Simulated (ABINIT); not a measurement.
**Cu2O (Cuprite): changed settings of a GW run in ABINIT**

What do changed inputs do to GW on Cu2O (Cuprite)?

Method: LDA and many-body steps on it, plane waves, in ABINIT 10.8.3.

This is a report of a sequence of runs, with most program output left out.

The database entry behind the starting cell differs from later determinations by our own check (0.1 to 0.3 % short, probably kX units), so it need not match the best structure at ambient conditions.

In doubt: a PseudoDojo file used here is known to give poor structures and forces, which bears on pressures, cells, forces and phonons.

### 1. The structure

The structure is cubic, space group Pn-3m (No. 224). The conventional cell has a = 4.260 Å, b = 4.260 Å, c = 4.260 Å, α = 90.00°, β = 90.00°, γ = 90.00°. Nearest to Cu lie 2 O at 1.84 Å. O has 4 Cu at 1.84 Å nearest. Farther neighbours and most contacts between anions are not listed.

As a file:

```cif
data_structure
_symmetry_space_group_name_H-M 'P 1'
_symmetry_Int_Tables_number 1
_cell_length_a 4.2600
_cell_length_b 4.2600
_cell_length_c 4.2600
_cell_angle_alpha 90.000
_cell_angle_beta 90.000
_cell_angle_gamma 90.000
_cell_volume 77.31
loop_
_atom_site_label
_atom_site_type_symbol
_atom_site_fract_x
_atom_site_fract_y
_atom_site_fract_z
_atom_site_occupancy
Cu1 Cu 0.25000 0.25000 0.25000 1
Cu2 Cu 0.25000 0.75000 0.75000 1
Cu3 Cu 0.75000 0.75000 0.25000 1
Cu4 Cu 0.75000 0.25000 0.75000 1
O5 O 0.00000 0.00000 0.00000 1
O6 O 0.50000 0.50000 0.50000 1
```

The cell and positions come from the Crystallography Open Database and are kept as given unless a step says otherwise.

### 2. Screening, 4×4×4 mesh, 91 bands, screening to 108.8 eV

This step: ABINIT 10.8.3; RPA screening on LDA, plane waves, norm-conserving pseudopotentials.

The RPA dielectric matrix is built and inverted for each q.

File run.abi:

```
acell 3*1.0 Angstrom
rprim 
  4.260000000000 0.000000000000 0.000000000000
  0.000000000000 4.260000000000 0.000000000000
  0.000000000000 0.000000000000 4.260000000000
ntypat 2
znucl 29 8
natom 6
typat 1 1 1 1 2 2
xred 
  0.250000000000 0.250000000000 0.250000000000
  0.250000000000 0.750000000000 0.750000000000
  0.750000000000 0.750000000000 0.250000000000
  0.750000000000 0.250000000000 0.750000000000
  0.000000000000 0.000000000000 0.000000000000
  0.500000000000 0.500000000000 0.500000000000
pp_dirpath "pseudos"
pseudos "Cu.upf, O.upf"
ecut 38
ngkpt 4 4 4
nshiftk 1
shiftk 0 0 0
kptopt 1
chksymbreak 0
istwfk *1
occopt 1
irdwfk 1
optdriver 3
nband 91
ecuteps 4
inclvkb 2
awtr 1
symchi 1
indata_prefix "in"
outdata_prefix "out"
tmpdata_prefix "tmp"
```

Command:

```sh
$ OMP_NUM_THREADS=1 mpirun -n 8 abinit run.abi > log
```

It took 38 s on 8 MPI ranks of Arm Neoverse V2, shared host; peak memory 2.8 GiB; 5.1 min of CPU time.

Numbers from this step:

| Quantity | Value |
| --- | --- |
| ε∞ with local fields, on this mesh, along the program's q direction | 11.39 |
| the same without local fields | 11.98 |
| plasma frequency | 39.62 eV |
| plane waves in the screening matrix | 203 |

Local fields lower ε∞ by 5 %.

### 3. Base

The self-energy is evaluated for the states that the input lists, and the levels follow from it, in one-shot runs by the linearised quasiparticle equation.

This step: G0W0 on LDA, plane waves, norm-conserving pseudopotentials.

Edit run.abi of step 2 so:

```diff
@@ -27,8 +27,15 @@
 irdwfk 1
-optdriver 3
+optdriver 4
 nband 91
+gwcalctyp 0
+ecutsigx 38
+symsigma 1
+nkptgw 1
+kptgw 
+  0.0000000000 0.0000000000 0.0000000000
+bdgw 
+  42 47
 ecuteps 4
-inclvkb 2
-awtr 1
-symchi 1
+irdscr 1
+ppmodel 1
 indata_prefix "in"
```

Run time: 4.1 s. Hardware: 8 MPI ranks; peak memory 1.9 GiB; 32 s of CPU time.

This step gave:

| Item | Value |
| --- | --- |
| G0W0 gap on the points computed | 1.353 eV |
| starting gap on the mesh | 0.5080 eV |
| k of the valence top | 0, 0, 0 |
| k of the conduction bottom | 0, 0, 0 |
| Z at the valence top | 0.734 |
| Z at the conduction bottom | 0.744 |
| least direct G0W0 gap on the computed points | 1.353 eV |

The gap on the mesh goes from 0.51 eV to 1.35 eV, a correction of +0.84 eV.

### 4. Broadening of the poles

Edit run.abi of step 3 so:

```diff
@@ -40,2 +40,3 @@
 ppmodel 1
+zcut 0.01 eV
 indata_prefix "in"
```

Wall time 4.2 s (8 MPI ranks); peak memory 1.9 GiB; 33 s of CPU time.

This step gave:

```yaml
g0w0_gap_on_the_points_computed: 1.353 eV
starting_gap_on_the_mesh: 0.5080 eV
k_of_the_valence_top: 0, 0, 0
k_of_the_conduction_bottom: 0, 0, 0
z_at_the_valence_top: 0.734
z_at_the_conduction_bottom: 0.744
least_direct_g0w0_gap_on_the_computed_points: 1.353 eV
```

Against G0W0 in ABINIT (4×4×4 mesh, 91 bands, screening to 108.8 eV, Godby-Needs plasmon pole), the gap moves by +0.000 eV.

### 5. No symmetry in the self-energy

Edit run.abi of step 4 so:

```diff
@@ -31,3 +31,3 @@
 ecutsigx 38
-symsigma 1
+symsigma 0
 nkptgw 1
@@ -40,3 +40,2 @@
 ppmodel 1
-zcut 0.01 eV
 indata_prefix "in"
```

It took 14 s on 8 MPI ranks; peak memory 2.3 GiB; 1.9 min of CPU time.

Numbers from this step:

```yaml
g0w0_gap_on_the_points_computed: 1.353 eV
starting_gap_on_the_mesh: 0.5080 eV
k_of_the_valence_top: 0, 0, 0
k_of_the_conduction_bottom: 0, 0, 0
least_direct_g0w0_gap_on_the_computed_points: 1.353 eV
```

Against G0W0 in ABINIT (4×4×4 mesh, 91 bands, screening to 108.8 eV, Godby-Needs plasmon pole), the gap moves by +0.000 eV.

### 6. Fewer bands in the self-energy

Edit run.abi of step 5 so:

```diff
@@ -28,6 +28,6 @@
 optdriver 4
-nband 91
+nband 54
 gwcalctyp 0
 ecutsigx 38
-symsigma 0
+symsigma 1
 nkptgw 1
```

Wall time 3.6 s (8 MPI ranks); peak memory 1.9 GiB; 28 s of CPU time.

Numbers from this step:

```yaml
g0w0_gap_on_the_points_computed: 1.281 eV
starting_gap_on_the_mesh: 0.5080 eV
k_of_the_valence_top: 0, 0, 0
k_of_the_conduction_bottom: 0, 0, 0
z_at_the_valence_top: 0.739
z_at_the_conduction_bottom: 0.748
least_direct_g0w0_gap_on_the_computed_points: 1.281 eV
```

### 7. Smaller part of the screening matrix

Edit run.abi of step 6 so:

```diff
@@ -28,3 +28,3 @@
 optdriver 4
-nband 54
+nband 91
 gwcalctyp 0
@@ -37,3 +37,3 @@
   42 47
-ecuteps 4
+ecuteps 2
 irdscr 1
```

Wall time 3.2 s (8 MPI ranks); peak memory 1.8 GiB.

This step gave:

```
G0W0 gap on the points computed              : 1.502 eV
starting gap on the mesh                     : 0.5080 eV
k of the valence top                         : 0, 0, 0
k of the conduction bottom                   : 0, 0, 0
Z at the valence top                         : 0.753
Z at the conduction bottom                   : 0.764
least direct G0W0 gap on the computed points : 1.502 eV
```

### 8. A keyword of another program

Edit run.abi of step 7 so:

```diff
@@ -37,5 +37,6 @@
   42 47
-ecuteps 2
+ecuteps 4
 irdscr 1
 ppmodel 1
+ENCUTGW 100
 indata_prefix "in"
```

It took 0.67 s on 8 MPI ranks; peak memory 0.05 GiB.

The run stopped with an error after 0.67 s.

The program's words: Found token: `ENCUTGW` in the input file. This name is not one of the registered input variable names (see Action: check your input file. Perhaps you mistyped the input variable, or specified "img", although this was not permitted for this input variable.

The fault put into this input: a keyword of another program.

### 9. Side by side

Times are wall times on 8 MPI ranks of Arm Neoverse V2, shared host, good to a factor of about two. A run's time includes the screening step that it read.

| run | mesh | bands | screening cutoff (eV) | DFT gap (eV) | gap on the mesh (eV) | direct (eV) | ε∞ used | time |
| --- | --- | --- | --- | --- | --- | --- | --- | --- |
| base | 4×4×4 | 91 | 108.8 | 0.508 | 1.353 | 1.353 | 11.39 | 43 s |
| broadening of the poles | 4×4×4 | 91 | 108.8 | 0.508 | 1.353 | 1.353 | 11.39 | 43 s |
| no symmetry in the self-energy | 4×4×4 | 91 | 108.8 | 0.508 | 1.353 | 1.353 | 11.39 | 53 s |
| fewer bands in the self-energy | 4×4×4 | 54 | 108.8 | 0.508 | 1.281 | 1.281 | 11.39 | 42 s |
| smaller part of the screening matrix | 4×4×4 | 91 | 54.4 | 0.508 | 1.502 | 1.502 | 11.39 | 42 s |

### 10. Results

| Property | Result |
| --- | --- |
| base | 1.353 eV |
| broadening of the poles | 1.353 eV |
| no symmetry in the self-energy | 1.353 eV |
| fewer bands in the self-energy | 1.281 eV |
| smaller part of the screening matrix | 1.502 eV |
| known limits | not at the basis limit; d shell near the gap, gap tends to lie low; coarse k mesh |

Broadening of the poles: no change against base (keys changed: zcut). No symmetry in the self-energy: no change against base (keys changed: symsigma). Fewer bands in the self-energy: −0.072 eV against base (keys changed: nband). Smaller part of the screening matrix: +0.149 eV against base (keys changed: ecuteps). Bands and cutoff are finite, so the gap is not at the basis limit. The miss can reach some tenths of an eV and take either sign; the mesh is an error of its own. In the G0W0 runs levels were corrected at 1 k point alone, so a gap called «on the mesh» is the least over those, and an edge elsewhere would be missed. The 4×4×4 mesh is coarse for this cell, which bears on the long-range parts of exchange and screening. A d shell, filled or nearly so, lies near the gap. One-shot GW converges very slowly in bands there, not always from below, and on a semilocal start the gap tends to come out low; starts rich in exact exchange can overshoot instead.

[Paths, hosts, dates, memory and timing lines, banners, echoed tables and standing remarks are left out of the program output.]

[Logs are printed without paths, hosts, clocks, repeated set-up lines and the standing remarks that a program may print on its own settings, such as how far it seeks lower states.]

[Runs of the session that timed out or met a known fault of the program may be left out.]

[Hosts, paths, dates, database ids (printed as entryN), source tags and the programs' standing remarks are cut or masked in the printed files.]

[G0W0 gaps are taken among the corrected bands and points alone; a level outside them can change the order at an edge.]

[Where the unnamed code stands beside ABINIT at settings called matched, ABINIT's density can come from a denser mesh and the files from another edition; pairs whose starting gaps differed by over 0.03 eV were left out, so agreement reads better than it is.]
